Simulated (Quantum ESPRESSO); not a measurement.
# Pressure coefficient and volume deformation potential of the band gap of rock-salt NaF

Sodium fluoride transmits far into the ultraviolet, and its absorption edge moves when the crystal is squeezed. An optical engineer wants that shift per unit of pressure; someone modelling a strained crystal wants it per unit of relative volume change. Here both are drawn from gaps computed at five volumes, and each description is then asked for the gap of a sixth, more compressed cell that was withheld from the fit.

## From volume to pressure

In the rock-salt structure every interatomic distance scales as $V^{1/3}$, so at fixed structure the gap is a function of volume alone. We expand it about a pivot volume $V_0$ and keep the first term, which is the first approximation:

$$E_g = E_0 + a_V \ln\frac{V}{V_0},\qquad a_V=\frac{dE_g}{d\ln V}.$$

The second approximation is Murnaghan's: the bulk modulus rises linearly with pressure. With $p=P-P_0$ counted from the pivot,

$$-\frac{dp}{d\ln V}=B_0+B'p .$$

Separating and integrating from the pivot gives

$$\ln\frac{V}{V_0}=-\int_0^p\frac{dp'}{B_0+B'p'}=-\frac{1}{B'}\ln\left(1+\frac{B'p}{B_0}\right)=-\frac{p}{B_0}+\frac{B'p^2}{2B_0^2}-\frac{B'^2p^3}{3B_0^3}+\dots$$

The third approximation drops the cubic term. Then

$$E_g=E_0+\alpha p+\beta p^2,\qquad \alpha=-\frac{a_V}{B_0},\qquad \frac{\beta}{\alpha}=-\frac{B'}{2B_0}.$$

Even with a constant $a_V$ the shift is sublinear, because a stiffer crystal gives up less volume for each further gigapascal.

## A straight line to fit

Dividing by $p$ gives, with gaps in eV and $Y$ in meV/GPa,

$$Y=\frac{10^3(E_g-E_0)}{p}=\alpha+\beta p .$$

We minimise $\sum(Y_i-\alpha-\beta p_i)^2$. A zero derivative with respect to $\alpha$ gives $\alpha=\bar Y-\beta\bar p$. With $u=p-\bar p$ and $w=Y-\bar Y$ the sum becomes $\sum(w_i-\beta u_i)^2$, and a zero derivative with respect to $\beta$ gives

$$\beta=\frac{\sum u_iw_i}{\sum u_i^2}=\frac{S_{xy}}{S_{xx}} .$$

## The data and the fit

The gaps and pressures are computed with the PBE functional; the starting structure was taken from the Crystallography Open Database. Negative pressures belong to stretched cells, which a calculation can hold.

| quantity | symbol | value | unit | origin |
| --- | --- | --- | --- | --- |
| gap of the pivot row, nearest zero pressure | $E_0$ | 6.027 | eV | computed [1] |
| pressure there | $P_0$ | 0.018 | GPa | computed [1] |
| volume an atom there | $V_0$ | 13.0960 | Å³ | computed [1] |
| pressure of the withheld cell | $P^*$ | 1.492 | GPa | computed [1] |
| its volume an atom | $V^*$ | 12.7031 | Å³ | from the cell |
| gap of the most compressed fitted row | $E_1$ | 6.104 | eV | computed [1] |
| its volume an atom | $V_1$ | 12.8996 | Å³ | computed [1] |
| its pressure | $P_1$ | 0.724 | GPa | computed [1] |

[1] Computed: Quantum ESPRESSO 7.5, DFT PBE, scalar-relativistic, plane waves, GBRV ultrasoft pseudopotentials.

Fitted rows beside the pivot; u = p less its mean, w = Y less its mean; the sums of the last two columns are S_xx and S_xy (computed: Quantum ESPRESSO 7.5, DFT PBE, scalar-relativistic, plane waves, GBRV ultrasoft pseudopotentials):

| V (Å³ an atom) | E_g (eV) | p (GPa) | Y (meV/GPa) | u | w | u² | u·w |
| --- | --- | --- | --- | --- | --- | --- | --- |
| 12.8996 | 6.104 | 0.706 | 109.1 | 1.4953 | −6.32 | 2.2359 | −9.450 |
| 13.2924 | 5.953 | −0.649 | 114.0 | 0.1403 | −1.42 | 0.0197 | −0.199 |
| 13.4889 | 5.881 | −1.246 | 117.2 | −0.4567 | 1.78 | 0.2086 | −0.813 |
| 13.7508 | 5.788 | −1.968 | 121.4 | −1.1787 | 5.98 | 1.3893 | −7.049 |
| sum |  | −3.157 | 461.7 |  |  | 3.8535 | −17.511 |
| mean |  | −0.7893 | 115.42 |  |  |  |  |

The slope and the intercept are

$$\beta=\frac{-17.511}{3.8535}=-4.54\ \text{meV/GPa}^2,$$

$$\alpha=115.42-(-4.54)(-0.7893)=111.84\ \text{meV/GPa}.$$

The gap opens under pressure, and less so with each further step.

Residuals of the line, Y less (intercept + slope × p) (arithmetic):

| p | Y | line | residual |
| --- | --- | --- | --- |
| 0.706 | 109.1 | 108.63 | 0.47 |
| −0.649 | 114.0 | 114.79 | −0.79 |
| −1.246 | 117.2 | 117.50 | −0.30 |
| −1.968 | 121.4 | 120.77 | 0.63 |

Four points and two fitted constants leave two degrees of freedom. The root of the sum of squared residuals over two is

$$s=\sqrt{\frac{\sum r_i^2}{2}}=0.81\ \text{meV/GPa},$$

with the residuals kept to three decimals before squaring; the rounded entries shift the last digit by one.

The end rows lie above the line and the middle rows below it. The dropped cubic term would bend $Y$ in this sense, by a few tenths of a meV/GPa. Gaps printed to 1 meV leave $Y$ uncertain by up to about 1.5 meV/GPa in the row nearest the pivot, so the table alone can't settle the matter. With the computed gaps kept to a further digit the same pattern remains, at about half the size: the curvature is real, and rounding exaggerates it here.

## Predictions for the withheld cell

The withheld cell lies at

$$p^*=1.492-0.018=1.474\ \text{GPa}.$$

The quadratic law gives

$$E^*_P=6.027+\frac{1.474\,(111.84-4.54\times1.474)}{10^3}=6.182\ \text{eV}.$$

Keeping only the initial slope gives

$$E^*_{\rm lin}=6.027+\frac{1.474\times111.84}{10^3}=6.192\ \text{eV}.$$

For the law in $\ln V$ we draw the line through the pivot and the most compressed fitted row:

$$a_V=\frac{6.104-6.027}{\ln(12.8996/13.0960)}=-5.10\ \text{eV},$$

$$E^*_V=6.027-5.10\,\ln\frac{12.7031}{13.0960}=6.182\ \text{eV}.$$

The withheld cell lies outside the fitted range, so an error of the slope is magnified. If the scatter is taken as independent and equal in all rows, the variance at $p^*$ is the sum of that of a single row, $s^2$, that of the mean, $s^2/n$, and that of the slope times the squared distance from the mean, $s^2(p^*-\bar p)^2/S_{xx}$:

$$\sigma_{\rm pred}=0.81\sqrt{1+\frac14+\frac{(1.474+0.7893)^2}{3.8535}}=1.3\ \text{meV/GPa}.$$

Multiplied by $p^*$, this is about 2 meV in the gap. The calculations are deterministic, so it is a yardstick for misfit and rounding, not a probability.

## Is stiffening the whole cause?

The fitted sublinearity is

$$\frac{\beta}{\alpha}=\frac{-4.54}{111.84}=-0.041\ \text{GPa}^{-1}.$$

The rows on either side of the pivot, at $P=0.724$ and $-0.649+0.018=-0.631$ GPa, give

$$B_0=\frac{0.724-(-0.631)}{\ln(13.2924/12.8996)}=45.2\ \text{GPa}.$$

With $B'=4.5$, a typical value chosen here and not fitted, stiffening alone would give

$$-\frac{B'}{2B_0}=-\frac{4.5}{2\times45.2}=-0.050\ \text{GPa}^{-1}.$$

Stiffening thus accounts for the sign and the size, with a modest excess. The data point to the reason: with the most stretched row in place of the most compressed one, the formula for $a_V$ gives roughly $-4.9$ eV. The deformation potential grows slightly in magnitude on compression and offsets part of the stiffening.

| step | symbol | value | unit |
| --- | --- | --- | --- |
| slope, the quadratic coefficient | $\beta$ | −4.54 | meV/GPa² |
| intercept, the pressure coefficient | $\alpha$ | 111.84 | meV/GPa |
| scatter about the line | $s$ | 0.81 | meV/GPa |
| p of the withheld cell | $p^*$ | 1.474 | GPa |
| predicted gap, quadratic in P | $E^*_{P}$ | 6.182 | eV |
| predicted gap, linear in P | $E^*_{\rm lin}$ | 6.192 | eV |
| deformation potential between the pivot and the most compressed fitted row | $a_V$ | −5.10 | eV |
| predicted gap, linear in ln V | $E^*_{V}$ | 6.182 | eV |
| standard error of Y at the withheld row | $\sigma_{\rm pred}$ | 1.3 | meV/GPa |
| ratio β/α | $\beta/\alpha$ | −0.041 | 1/GPa |
| bulk modulus from the rows on both sides of the pivot | $B_0$ | 45.2 | GPa |
| ratio expected from the stiffening alone, with B' = 4.5 | $-B'/2B_0$ | −0.050 | 1/GPa |

| quantity | this estimate | held against | unit | estimate less reference |
| --- | --- | --- | --- | --- |
| gap of the withheld cell, quadratic in P | 6.182 | 6.183 (a) | eV | −0.0010 |
| the same, linear in P | 6.192 | 6.183 (a) | eV | +0.0090 |
| the same, linear in ln V | 6.182 | 6.183 (a) | eV | −0.0010 |

(a) Full calculation of the withheld volume, by Quantum ESPRESSO 7.5, DFT PBE, scalar-relativistic, plane waves, GBRV ultrasoft pseudopotentials.

## Weighing the two laws

The reference is a full calculation of the withheld cell at the same level, so the comparison tests the two laws and not PBE. That functional makes the gap itself much too small; its shifts are usually more trustworthy.

The quadratic law and the line in $\ln V$ tie. Each falls 1 meV short. With the computed gaps kept to a further digit both still fall short by about as much, so rounding isn't the cause. The cubic term dropped from the one law and the growth of $|a_V|$ on compression left out of the other would both raise the prediction. The initial slope alone is 9 meV too high, and the omitted term $\beta p^{*2}$, about $-10$ meV, accounts for this.

The tie depends on where the line in $\ln V$ was drawn. With the value of $a_V$ from the stretched side, its prediction would drop by about 6 meV, so a single constant serves best when taken next to the volumes of interest. In return, this law needs only the volume of the new cell, which is chosen in advance, whereas the quadratic law also needs its pressure.

A constant offset in the computed stress cancels in $p$, but it changes which cell counts as unpressed. An offset of a few tenths of a GPa would move the coefficient quoted for zero pressure by up to about 3 meV/GPa.

For stronger compression the logarithmic form is the safer one. The fitted parabola has its maximum where $\alpha+2\beta p=0$, near 12 GPa, and beyond that it would make the gap close again, an artefact of the truncated series. Neither law carries over to the caesium chloride structure that NaF adopts at still higher pressure.

Measured cost of this study's runs, whether or not they are used above (Quantum ESPRESSO's pw.x, PBE, NaF, 2 atoms, k-mesh 8×8×8, cutoff 45 Ry), all on 4 MPI ranks of Intel Xeon Platinum 8259CL at 2.50GHz (Skylake/Cascade Lake), shared host:

| run | runs | wall time |
| --- | --- | --- |
| cell relaxation | 1 | 11 s |
| SCF | 6 | 3.2 to 3.4 s each |
